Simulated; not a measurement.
# Charge state +2 of V_O-Zn_Al in Al2O3 (R-3c)

Wanted: the geometry of V_O-Zn_Al at charge +2 in Al2O3 (R-3c), and the states that it brings. We take a cell of 80 host atoms with 1 site emptied and Zn put on another atom's site.

Method: plane-wave PAW DFT, PBEsol; relaxation and single points of a defect supercell at fixed charge in a uniform background.

## (1) Set-up

The cell holds 79 atoms: 31 Al, 1 Zn and 47 O. Cell: a = 10.278 Å, b = 10.278 Å, c = 10.278 Å, α = 55.3°, β = 55.3°, γ = 55.3°. It derives from Al2O3 (space group R-3c). Nearest the centre at fractional (0.526, 0.352, 0.449): Zn2 at 0.93 Å, O18 at 2.13 Å, O47 at 2.19 Å, Al52 at 2.24 Å, O20 at 2.24 Å, O26 at 2.24 Å, Al41 at 2.47 Å, Al53 at 2.69 Å. The cell carries charge +2.

Structure file:

```xyz
79
Lattice="4.7733 2.7559 8.6752 -4.7733 2.7559 8.6752 0.0000 -5.5117 8.6752" Properties=species:S:1:pos:R:3 pbc="T T T"
Al    0.0000    0.0000    8.4317
Zn    0.0000    0.0000   11.0876
Al    0.0000    0.0000    1.9253
Al    0.0000    0.0000    4.5811
O     0.9268   -1.3779    5.4220
O     1.6567    0.1137    7.5908
O    -1.6567   -0.1137    5.4220
O     0.7299    1.4916    5.4220
O    -0.7299   -1.4916    7.5908
O    -0.9268    1.3779    7.5908
Al    0.0000   -2.7559   12.7694
Al    0.0000   -2.7559   15.4252
Al    0.0000   -2.7559    6.2629
Al    0.0000   -2.7559    8.9188
O     0.9268   -4.1338    9.7597
O     1.6567   -2.6422   11.9285
O    -1.6567   -2.8696    9.7597
O     0.7299   -1.2642    9.7597
O    -0.7299   -4.2475   11.9285
O    -0.9268   -1.3779   11.9285
Al   -2.3867    1.3779   12.7694
Al   -2.3867    1.3779   15.4252
Al   -2.3867    1.3779    6.2629
Al   -2.3867    1.3779    8.9188
O    -1.4598    0.0000    9.7597
O    -0.7299    1.4916   11.9285
O    -4.0434    1.2642    9.7597
O    -1.6567    2.8696    9.7597
O    -3.1166   -0.1137   11.9285
O    -3.3135    2.7559   11.9285
Al   -2.3867   -1.3779   17.1070
Al   -2.3867   -1.3779   19.7628
Al   -2.3867   -1.3779   10.6005
Al   -2.3867   -1.3779   13.2564
O    -1.4598   -2.7559   14.0973
O    -0.7299   -1.2642   16.2661
O    -4.0434   -1.4916   14.0973
O    -1.6567    0.1137   14.0973
O    -3.1166   -2.8696   16.2661
O    -3.3135    0.0000   16.2661
Al    2.3867    1.3779   12.7694
Al    2.3867    1.3779   15.4252
Al    2.3867    1.3779    6.2629
Al    2.3867    1.3779    8.9188
O     3.3135    0.0000    9.7597
O     4.0434    1.4916   11.9285
O     0.7299    1.2642    9.7597
O     3.1166    2.8696    9.7597
O     1.4598    2.7559   11.9285
Al    2.3867   -1.3779   17.1070
Al    2.3867   -1.3779   19.7628
Al    2.3867   -1.3779   10.6005
Al    2.3867   -1.3779   13.2564
O     3.3135   -2.7559   14.0973
O     4.0434   -1.2642   16.2661
O     0.7299   -1.4916   14.0973
O     3.1166    0.1137   14.0973
O     1.6567   -2.8696   16.2661
O     1.4598    0.0000   16.2661
Al    0.0000    2.7559   17.1070
Al    0.0000    2.7559   19.7628
Al    0.0000    2.7559   10.6005
Al    0.0000    2.7559   13.2564
O     0.9268    1.3779   14.0973
O     1.6567    2.8696   16.2661
O    -1.6567    2.6422   14.0973
O     0.7299    4.2475   14.0973
O    -0.7299    1.2642   16.2661
O    -0.9268    4.1338   16.2661
Al    0.0000    0.0000   21.4446
Al    0.0000    0.0000   24.1004
Al    0.0000    0.0000   14.9382
Al    0.0000    0.0000   17.5940
O     0.9268   -1.3779   18.4349
O     1.6567    0.1137   20.6037
O    -1.6567   -0.1137   18.4349
O     0.7299    1.4916   18.4349
O    -0.7299   -1.4916   20.6037
O    -0.9268    1.3779   20.6037
```

Screening for the image-charge correction: ε∞ = (3.29, 3.29, 3.26), ε0 = (9.66, 9.66, 11.75), from a response run on this crystal (DFPT, PBEsol) at that run's own cell.

The cell's shortest repeat is 9.5 Å.

The run is spin-polarised, with the moment locked to 1 μB.

## (2) Geometry, PBEsol

Each atom starts 0.05 Å or so off its site in a random direction. Forces are taken at one point at (¼, ¼, ¼). The cell holds 2 electrons fewer than the neutral one, with a uniform background that keeps it neutral on the whole. The electron count is odd, so at least one spin is unpaired; this run locks the moment at 1 μB.

A first try with fixed occupations did not converge (60 cycles in all, 80 s). This run has a Fermi–Dirac width of 0.01 eV.

Contents of qp2_M1.relax_smeared/input.yaml:

```yaml
crystal:
  lattice:
    - [2.38665266, 1.37793456, 4.33762254]
    - [-2.38665266, 1.37793456, 4.33762254]
    - [0.0, -2.75586912, 4.33762254]
  atoms:
    - { symbol: Al, position: [0.6479532, 0.6479532, 0.6479532] }
    - { symbol: Al, position: [0.8520468, 0.8520468, 0.8520468] }
    - { symbol: Al, position: [0.1479532, 0.1479532, 0.1479532] }
    - { symbol: Al, position: [0.3520468, 0.3520468, 0.3520468] }
    - { symbol: O, position: [0.44416831, 0.05583169, 0.75] }
    - { symbol: O, position: [0.94416831, 0.25, 0.55583169] }
    - { symbol: O, position: [0.05583169, 0.75, 0.44416831] }
    - { symbol: O, position: [0.75, 0.44416831, 0.05583169] }
    - { symbol: O, position: [0.25, 0.55583169, 0.94416831] }
    - { symbol: O, position: [0.55583169, 0.94416831, 0.25] }
  supercell: [2, 2, 2]
  defects: [{ vacancy: 48 }, { substitution: { at: 1, symbol: Zn } }]
total_charge: 2
basis:
  ecutwfc: 420
  xc_grid: 2
hamiltonian:
  xc: pbesol
  pseudopotentials: { kind: paw, paw: { folder: soft_1 }, xc_functional: pbe }
kpoints:
  mp_grid: { grid: [1, 1, 1], shift: [0.25, 0.25, 0.25] }
magnetization:
  spin_polarized: true
  initial_magnetization: 1
  spin_locking: { lock_magnetization: hard }
scf:
  occupations: { method: fermi_dirac, width: 0.01 }
  max_iter: 60
output:
  forces: true
  charged_corrections:
    epsilon: [3.29, 3.29, 3.26]
    static_epsilon: [9.66, 9.66, 11.75]
    defect_position: [0.525512, 0.35197, 0.449054]
relax:
  f_tol: 0.02
  max_steps: 80
  random_displacement: { amplitude: 0.05, seed: 2904 }
checkpoint:
  write: "../qp2_M1.relax_smeared.run"
  compress: false
  write_wavefunctions: true
  write_every: 100000
```

The run is started by

```bash
$ dft run input.yaml --threads 4 --pin off --max-ram 7536MiB --backend cpu --events-out ev --progress --plain --runs-dir out
```

Numbers of over 12 decimals in the logs are rounded to 6 here.

The program printed:

```text
[... repeated set-up lines and file paths are left out, and long positions are rounded to six places ...]
Engine: dft, aarch64-unknown-linux-gnu
Pseudopotentials: kind: paw
Pseudopotential: Al, paw, valence charge 3, recommended cutoff 420 eV (normal), soft_1/Al.paw
Pseudopotential: Zn, paw, valence charge 12, recommended cutoff 420 eV (normal), soft_1/Zn.paw
Pseudopotential: O, paw, valence charge 6, recommended cutoff 420 eV (normal), soft_1/O.paw
Functional definition: PBEsol
  exchange = pbesol_x
  correlation = pbesol_c
Crystal: 79 atoms, lattice volume = 684.717 Å³
Basis set: ecut = 420 eV, 13355 PW (Γ), exchange–correlation on 144×144×144 points (8 copies of the dense FFT grid, shifted against one another)
Bands: 272, of which v1, the nominal top of the filled ones, is band 193 counted from 1 (192 counted from 0)
Symmetry: 1 space group operations
k-points: 1
Non-local potential: Al, projectors of the file, l = 0: 2, l = 1: 2, l = 2: 1
Non-local potential: Zn, projectors of the file, l = 0: 2, l = 1: 2, l = 2: 3, l = 3: 1
Non-local potential: O, projectors of the file, l = 0: 2, l = 1: 2, l = 2: 1
PAW form: soft (Blöchl's): semilocal exchange-correlation on the pseudo side does not see the compensation charge
PAW frozen core: Al, regenerated for the run's functional, and the local potential with it (the file was generated under x = pbe(κ = 0.804, μ = 0.219515), c = pbe(β = 0.066725))
PAW frozen core: Zn, regenerated for the run's functional, and the local potential with it (the file was generated under x = pbe(κ = 0.804, μ = 0.219515), c = pbe(β = 0.066725))
PAW frozen core: O, regenerated for the run's functional, and the local potential with it (the file was generated under x = pbe(κ = 0.804, μ = 0.219515), c = pbe(β = 0.066725))
PAW one-centre angular grid: Al, 110 points (default); XC on 64 Gauss nodes
PAW one-centre angular grid: Zn, 590 points (default); XC on 64 Gauss nodes
PAW one-centre angular grid: O, 110 points (default); XC on 64 Gauss nodes
Initial density: superposition of atomic densities (chi_scale 0.1, normalization cell, long waves kept (reshape's long-wave potential 0.59 eV rms))
Starting moments: Σ|m| = 1 μB on 79 of 79 sites
Initial wavefunctions: pseudopotential atomic-orbital guess
Functional: x = pbesol(κ = 0.804, μ = 0.123457), c = pbesol(β = 0.046)
SCF iter   1: F=—  HF=-46066.625097 eV  |F-HF|=—  |Δ(HF+E_count)|=         —  Δρ=6.57e-2 (↑6.57e-2 ↓6.49e-2)  dr2=1.11e2  dr2_m=1.17e-1  M=1.000 μB ∫|m|=1.010 μB  β_m=0.30  ethr=3.10e-3  ⟨swp⟩=6.0  Hψ=2348  notcnv=0  defer=112
preconditioner: auto → Resta (q_TF=auto, 2.479 Å⁻¹)  ε∞=3.4  [insulator: Δε(μ)=0.060 eV  Ē_g=18.020 eV  σ=0.010 eV  W_gap=0.91  n_scr=174 (ndim 8)  ℏωp=27.8 eV  f_vac=0.000  D(μ)=8.94/eV (n_scr^D=46)  ε∞_Penn≈3.4]
spin=Collinear: Resta preconditioning applied to the charge; magnetization (m = ρ↑ − ρ↓) channel mixes plain (no charge-response kernel on spin).
SCF iter   2: F=—  HF=-46041.824651 eV  |F-HF|=—  |Δ(HF+E_count)|=    2.48e1  Δρ=3.15e-2 (↑3.15e-2 ↓3.11e-2)  dr2=2.87e1  dr2_m=4.00e-2  M=1.000 μB ∫|m|=1.016 μB  β_m=0.43  ethr=3.10e-3  ⟨swp⟩=3.0  Hψ=1008  notcnv=0  defer=148
SCF iter   3: F=—  HF=-46033.945829 eV  |F-HF|=—  |Δ(HF+E_count)|=    7.88e0  Δρ=1.53e-2 (↑1.29e-2 ↓1.53e-2)  dr2=3.07e0  dr2_m=6.69e-2  M=1.000 μB ∫|m|=1.060 μB  β_m=0.55  ethr=3.10e-3  ⟨swp⟩=4.0  Hψ=802  notcnv=0  defer=148
SCF iter   4: F=—  HF=-46033.537732 eV  |F-HF|=—  |Δ(HF+E_count)|=   4.08e-1  Δρ=1.20e-2 (↑6.75e-3 ↓1.20e-2)  dr2=1.91e0  dr2_m=1.15e-1  M=1.000 μB ∫|m|=1.073 μB  β_m=0.55  ethr=7.98e-4  ⟨swp⟩=2.0  Hψ=930  notcnv=0  defer=148
SCF iter   5: F=—  HF=-46033.687875 eV  |F-HF|=—  |Δ(HF+E_count)|=   1.50e-1  Δρ=1.51e-2 (↑3.24e-3 ↓1.51e-2)  dr2=2.27e0  dr2_m=2.79e-1  M=1.000 μB ∫|m|=1.160 μB  β_m=0.50  ethr=4.95e-4  ⟨swp⟩=3.0  Hψ=839  notcnv=0  defer=148
SCF iter   6: F=—  HF=-46033.493654 eV  |F-HF|=—  |Δ(HF+E_count)|=   1.94e-1  Δρ=6.32e-3 (↑2.01e-3 ↓6.32e-3)  dr2=4.74e-1  dr2_m=4.15e-2  M=1.000 μB ∫|m|=1.107 μB  β_m=0.47  ethr=4.95e-4  ⟨swp⟩=2.0  Hψ=637  notcnv=0  defer=148
SCF iter   7: F=—  HF=-46033.479892 eV  |F-HF|=—  |Δ(HF+E_count)|=   1.38e-2  Δρ=9.82e-3 (↑1.20e-3 ↓9.82e-3)  dr2=9.47e-1  dr2_m=1.35e-1  M=1.000 μB ∫|m|=1.147 μB  β_m=0.47  ethr=1.23e-4  ⟨swp⟩=2.5  Hψ=680  notcnv=0  defer=148  recentre
SCF iter   8: F=—  HF=-46033.432803 eV  |F-HF|=—  |Δ(HF+E_count)|=   4.71e-2  Δρ=5.86e-3 (↑6.24e-4 ↓5.86e-3)  dr2=3.36e-1  dr2_m=5.22e-2  M=1.000 μB ∫|m|=1.105 μB  β_m=0.45  ethr=1.23e-4  ⟨swp⟩=2.0  Hψ=411  notcnv=0  defer=148
SCF iter   9: F=—  HF=-46033.420108 eV  |F-HF|=—  |Δ(HF+E_count)|=   1.27e-2  Δρ=1.43e-3 (↑5.34e-4 ↓1.43e-3)  dr2=1.71e-2  dr2_m=3.31e-3  M=1.000 μB ∫|m|=1.093 μB  β_m=0.50  ethr=8.73e-5  ⟨swp⟩=1.0  Hψ=511  notcnv=0  defer=148
SCF iter  10: F=—  HF=-46033.421883 eV  |F-HF|=—  |Δ(HF+E_count)|=   1.77e-3  Δρ=2.04e-3 (↑3.81e-4 ↓2.04e-3)  dr2=4.27e-2  dr2_m=5.96e-3  M=1.000 μB ∫|m|=1.105 μB  β_m=0.50  ethr=4.45e-6  ⟨swp⟩=2.0  Hψ=735  notcnv=0  defer=148
SCF iter  11: F=—  HF=-46033.419374 eV  |F-HF|=—  |Δ(HF+E_count)|=   2.51e-3  Δρ=4.58e-4 (↑1.62e-4 ↓4.58e-4)  dr2=2.02e-3  dr2_m=3.00e-4  M=1.000 μB ∫|m|=1.098 μB  β_m=0.57  ethr=4.45e-6  ⟨swp⟩=2.0  Hψ=445  notcnv=0  defer=148
SCF iter  12: F=—  HF=-46033.419913 eV  |F-HF|=—  |Δ(HF+E_count)|=   5.39e-4  Δρ=1.80e-4 (↑8.05e-5 ↓1.80e-4)  dr2=3.54e-4  dr2_m=3.19e-5  M=1.000 μB ∫|m|=1.100 μB  β_m=0.54  ethr=5.24e-7  ⟨swp⟩=2.0  Hψ=673  notcnv=0  defer=148
SCF iter  13: F=—  HF=-46033.419925 eV  |F-HF|=—  |Δ(HF+E_count)|=   1.24e-5  Δρ=3.13e-4 (↑3.33e-5 ↓3.13e-4)  dr2=9.72e-4  dr2_m=1.63e-4  M=1.000 μB ∫|m|=1.101 μB  β_m=0.59  ethr=9.18e-8  ⟨swp⟩=2.0  Hψ=697  notcnv=0  defer=148  recentre
SCF iter  14: F=—  HF=-46033.419915 eV  |F-HF|=—  |Δ(HF+E_count)|=   1.01e-5  Δρ=1.67e-4 (↑4.43e-5 ↓1.67e-4)  dr2=2.74e-4  dr2_m=3.13e-5  M=1.000 μB ∫|m|=1.101 μB  β_m=0.42  ethr=9.18e-8  ⟨swp⟩=3.0  Hψ=747  notcnv=0  defer=148
SCF iter  15: F=—  HF=-46033.419900 eV  |F-HF|=—  |Δ(HF+E_count)|=   1.57e-5  Δρ=4.63e-5 (↑1.41e-5 ↓4.63e-5)  dr2=2.22e-5  dr2_m=2.57e-6  M=1.000 μB ∫|m|=1.101 μB  β_m=0.41  ethr=7.11e-8  ⟨swp⟩=1.0  Hψ=396  notcnv=0  defer=148
SCF iter  16: F=—  HF=-46033.419900 eV  |F-HF|=—  |Δ(HF+E_count)|=   4.01e-7  Δρ=4.49e-5 (↑6.09e-6 ↓4.49e-5)  dr2=2.00e-5  dr2_m=3.08e-6  M=1.000 μB ∫|m|=1.101 μB  β_m=0.40  ethr=2.60e-9  ⟨swp⟩=3.5  Hψ=1230  notcnv=0
SCF iter  17: F=—  HF=-46033.419900 eV  |F-HF|=—  |Δ(HF+E_count)|=   1.40e-7  Δρ=2.56e-5 (↑3.70e-6 ↓2.56e-5)  dr2=6.70e-6  dr2_m=9.75e-7  M=1.000 μB ∫|m|=1.102 μB  β_m=0.54  ethr=2.60e-9  ⟨swp⟩=1.0  Hψ=948  notcnv=0
[...]
relax step   2: F+E_penalty+E_count = -46036.06348933 eV  Δ(F+E_penalty+E_count) = -2.644e0 eV  max|allowed force component| = 1.765e0 eV/Å  Δτ_max = 0.1543 Å  (11 SCF iters, dr2 threshold 1.00e-4 eV, accepted)
relax step   3: F+E_penalty+E_count = -46037.32620221 eV  Δ(F+E_penalty+E_count) = -1.263e0 eV  max|allowed force component| = 5.519e-1 eV/Å  Δτ_max = 0.1997 Å  (8 SCF iters, dr2 threshold 1.00e-4 eV, accepted)
relax step   4: F+E_penalty+E_count = -46037.41259914 eV  Δ(F+E_penalty+E_count) = -8.640e-2 eV  max|allowed force component| = 1.343e-1 eV/Å  Δτ_max = 0.0354 Å  (7 SCF iters, dr2 threshold 2.98e-5 eV, accepted)
relax step   5: F+E_penalty+E_count = -46037.42136133 eV  Δ(F+E_penalty+E_count) = -8.762e-3 eV  max|allowed force component| = 5.600e-2 eV/Å  Δτ_max = 0.0077 Å  (7 SCF iters, dr2 threshold 1.13e-6 eV, accepted)
relax step   6: F+E_penalty+E_count = -46037.42293396 eV  Δ(F+E_penalty+E_count) = -1.573e-3 eV  max|allowed force component| = 2.267e-2 eV/Å  Δτ_max = 0.0029 Å  (7 SCF iters, accepted)
SCF iter   1: F=—  HF=-46037.422959 eV  |F-HF|=—  |Δ(HF+E_count)|=         —  Δρ=1.17e-4 (↑1.02e-4 ↓1.17e-4)  dr2=2.19e-4  dr2_m=9.26e-6  M=1.000 μB ∫|m|=1.122 μB  β_m=0.30  ethr=5.39e-7  ⟨swp⟩=4.0  Hψ=1278  notcnv=0  defer=148
SCF iter   2: F=—  HF=-46037.422919 eV  |F-HF|=—  |Δ(HF+E_count)|=   4.03e-5  Δρ=7.56e-5 (↑7.13e-5 ↓7.56e-5)  dr2=9.68e-5  dr2_m=3.96e-6  M=1.000 μB ∫|m|=1.122 μB  β_m=0.56  ethr=5.69e-8  ⟨swp⟩=1.0  Hψ=626  notcnv=0  defer=148
SCF iter   3: F=—  HF=-46037.423365 eV  |F-HF|=—  |Δ(HF+E_count)|=   4.46e-4  Δρ=5.05e-5 (↑2.57e-5 ↓5.05e-5)  dr2=3.40e-5  dr2_m=1.88e-6  M=1.000 μB ∫|m|=1.122 μB  β_m=0.49  ethr=2.51e-8  ⟨swp⟩=2.0  Hψ=735  notcnv=0  defer=148
SCF iter   4: F=—  HF=-46037.423360 eV  |F-HF|=—  |Δ(HF+E_count)|=   5.02e-6  Δρ=9.73e-6 (↑8.29e-6 ↓9.73e-6)  dr2=1.08e-6  dr2_m=6.88e-8  M=1.000 μB ∫|m|=1.122 μB  β_m=0.59  ethr=8.82e-9  ⟨swp⟩=2.0  Hψ=634  notcnv=0  defer=148
SCF iter   5: F=—  HF=-46037.423360 eV  |F-HF|=—  |Δ(HF+E_count)|=   3.37e-8  Δρ=3.46e-6 (↑3.43e-6 ↓3.46e-6)  dr2=2.01e-7  dr2_m=6.81e-9  M=1.000 μB ∫|m|=1.122 μB  β_m=0.62  ethr=2.80e-10  ⟨swp⟩=2.0  Hψ=688  notcnv=0  defer=148
iter 6 did not close the SCF: its close was put off for a magnetic moment that had not settled (scf_convergence_deferred on its scf_iter line)
SCF iter   6: F=-46037.423360 eV  HF=-46037.423360 eV  |F-HF|=1.63e-8  |Δ(HF+E_count)|=   1.05e-8  Δρ=1.38e-6 (↑8.21e-7 ↓1.38e-6)  dr2=2.54e-8  dr2_m=1.24e-9  M=1.000 μB ∫|m|=1.122 μB  β_m=0.57  ethr=2.60e-11  ⟨swp⟩=3.5  Hψ=1297  notcnv=0
SCF iter   7: F=-46037.423360 eV  HF=-46037.423360 eV  |F-HF|=6.26e-10  |Δ(HF+E_count)|=   2.00e-9  Δρ=5.61e-7 (↑4.51e-7 ↓5.61e-7)  dr2=3.96e-9  dr2_m=2.74e-10  M=1.000 μB ∫|m|=1.122 μB  ethr=6.60e-12  ⟨swp⟩=1.0  Hψ=1279  notcnv=0
SCF 7 converged in 7 iterations: F = -46037.423360 eV  dr2 = 3.96e-9
relax step   7: F+E_penalty+E_count = -46037.42336010 eV  Δ(F+E_penalty+E_count) = -4.261e-4 eV  max|allowed force component| = 8.575e-3 eV/Å  Δτ_max = 0.0024 Å  (7 SCF iters, accepted)
NSCF: frozen V_eff on 1 k-points
the band table was solved once a step of the walk had ended and its energy, with any forces and stress, was formed, with the checks that follow a solve (2602 applications of the Hamiltonian). They found nothing against the state; [...]
SCF converged after 7 iterations
Stability checked in part: among states of this total moment the steps that led to this state did not find it unstable. No probe was made; neither looks for a lower state of another moment (fixed_total_moment; see scf.lower_state_search)
Magnetization: 1.0000 μB (193.0000 up, 192.0000 down)
Absolute magnetization: 1.1210 μB (∫|ρ↑−ρ↓|, with the PAW one-centre terms)
Spin contamination: 0.0016 ħ² per cell (⟨S²⟩ above its minimum at these occupations)
Per-site moments (μB) at R_I (Å): [(-0.000556433, 0.763237), (0.140858, 0.783950), (-0.000100503, 0.763312), [... 76 left out ...]
Free energy (F): -46037.423360 eV
Harris-Foulkes:  -46037.423360 eV  (|F-HF|=6.26e-10)
Internal energy: -46037.423358 eV  (E = F + TS)
E sigma→0 (E₀):  -46037.423359 eV
Entropy (-TS):   -0.000002 eV (-0.000 meV/atom)
Fermi energy:    7.632953 (↑ 9.257819, ↓ 7.632601) eV
--- Per-component energies (eV) ---
  E_band       = 439.626979
  E_kinetic    = 9006.258772
  E_local      = -17829.731416  (includes V_loc(G=0)·N_el)
  E_nonlocal   = 3582.024791
  E_hartree    = 6792.607175
  E_xc         = -4626.078865
  E_vxc        = -5314.861180  (∫ρ·V_xc dr)
  E_paw        = -23418.653182  (= ΣΔE_a)
  E_vpaw       = -2589.313546  (= ΣTr[D̂ρ^β])
  E_aug_tail   = 0.036892  (compensation charges beyond the density's cutoff)
  E_ewald      = -19546.936724
  E_core_change = 3.049199  (= ΣΔE_core)
  E_smearing   = -0.000002  (= −TS)
  E_closure    = -0.000000  (closes the sum)
  E_deformation_potential = 36.787644  (in the stress; not in F)
  Σ components = -46037.423360   (vs F -46037.423360, Δ=0.00e0)
--- Forces (eV/Å), atoms counted from 1 ---
  atom   1  Al     0.00013063     0.00383486    -0.00073220
  atom   2  Zn     0.00598575     0.00040182    -0.00234442
  [... 13 atoms left out ...]
  atom  16  O      0.00092554     0.00449824     0.00281028
  [... 1 atom left out ...]
  atom  18  O     -0.00657525     0.00614170     0.00857475
  [... 1 atom left out ...]
  atom  20  O     -0.00376389    -0.00542347     0.00561407
  [... 4 atoms left out ...]
  atom  25  O     -0.00328672    -0.00023000    -0.00306903
  atom  26  O      0.00272674    -0.00676950    -0.00448102
  [... 14 atoms left out ...]
  atom  41  Al    -0.00240337    -0.00178738    -0.00000308
  [... 5 atoms left out ...]
  atom  47  O      0.00148837     0.00445768    -0.00385206
  [... 4 atoms left out ...]
  atom  52  Al     0.00042577    -0.00196767    -0.00035761
  atom  53  Al    -0.00377022    -0.00451113    -0.00252319
  [... 26 atoms left out ...]
  max |Σ_I F_I| component: 9.09e-6 eV/Å
--- Charged-cell corrections in eV (Makov–Payne, q = +2.000 e, ε = [9.660, 9.660, 11.750]) ---
  F (periodic)     = -46037.423360  (uncorrected; the corrections below are reported, never added to it)
  E_corr1          = +0.915199  (monopole, q²α_M/2ε̄L, of the cell on which ε is isotropic)
  F Makov-Payne    = -46036.508161  (F + E_corr1; no measured alignment; for a localised charge, not one spread in a band: unchecked)
  no potential alignment in this run, which stands beside a crystal: run the host's input off dft write-host-input, and read the two finished runs by dft place-levels (neither reads a slab, a wire or a sheet, whose cell leaves a vacuum)
--- Band table (eV) ---
  k-point 0 ↑: bands = ["-11.5836", "-11.0805", "-10.7196", "-10.6549", [... 264 left out ...] "20.3333", "20.4005", "20.4339", "20.4934"]
  k-point 0 ↓: bands = ["-11.5616", "-11.0560", "-10.7067", "-10.6036", [... 264 left out ...] "20.3416", "20.4085", "20.4403", "20.5029"]
--- Relaxed structure (7 steps of the walk, 7 accepted, 0 SCFs on fresh bases) ---
  F+E_penalty+E_count = -46037.42336010 eV   max|allowed force component| = 8.575e-3 eV/Å
  atoms:
    - { symbol: Al, position: [0.320526, 0.326156, 0.323037] }
    - { symbol: Zn, position: [0.414649, 0.435543, 0.424613] }
    [... 13 atoms left out ...]
    - { symbol: O, position: [0.477839, 0.130896, 0.763922] }
    [... 1 atom left out ...]
    - { symbol: O, position: [0.379190, 0.215640, 0.528222] }
    [... 1 atom left out ...]
    - { symbol: O, position: [0.267991, 0.474493, 0.632190] }
    [... 4 atoms left out ...]
    - { symbol: O, position: [0.206235, 0.529050, 0.376491] }
    - { symbol: O, position: [0.474064, 0.633224, 0.269603] }
    [... 14 atoms left out ...]
    - { symbol: Al, position: [0.852533, 0.332626, 0.303026] }
    [... 5 atoms left out ...]
    - { symbol: O, position: [0.528925, 0.375763, 0.219265] }
    [... 4 atoms left out ...]
    - { symbol: Al, position: [0.568640, 0.054354, 0.584836] }
    - { symbol: Al, position: [0.681689, 0.166585, 0.693525] }
    [... 26 atoms left out ...]
```

Wall time 2.8 min (4 threads of Arm Neoverse V1, shared host); peak memory 2.3 GiB; 11 min of CPU time.

(Continued in part 2 of 2.)

[Logs are printed without paths, hosts, clocks, repeated set-up lines and the standing remarks that a program may print on its own settings, such as how far it seeks lower states.]

[Hosts, paths, dates, database ids (printed as entryN), source tags and the programs' standing remarks are cut or masked in the printed files.]

[A defect's name tells the site on which it was built; relaxed atoms can leave that site.]

[For some hosts the program warned that the k-mesh of the response run may be too coarse for force constants and the static dielectric constant; such warnings are not shown here.]
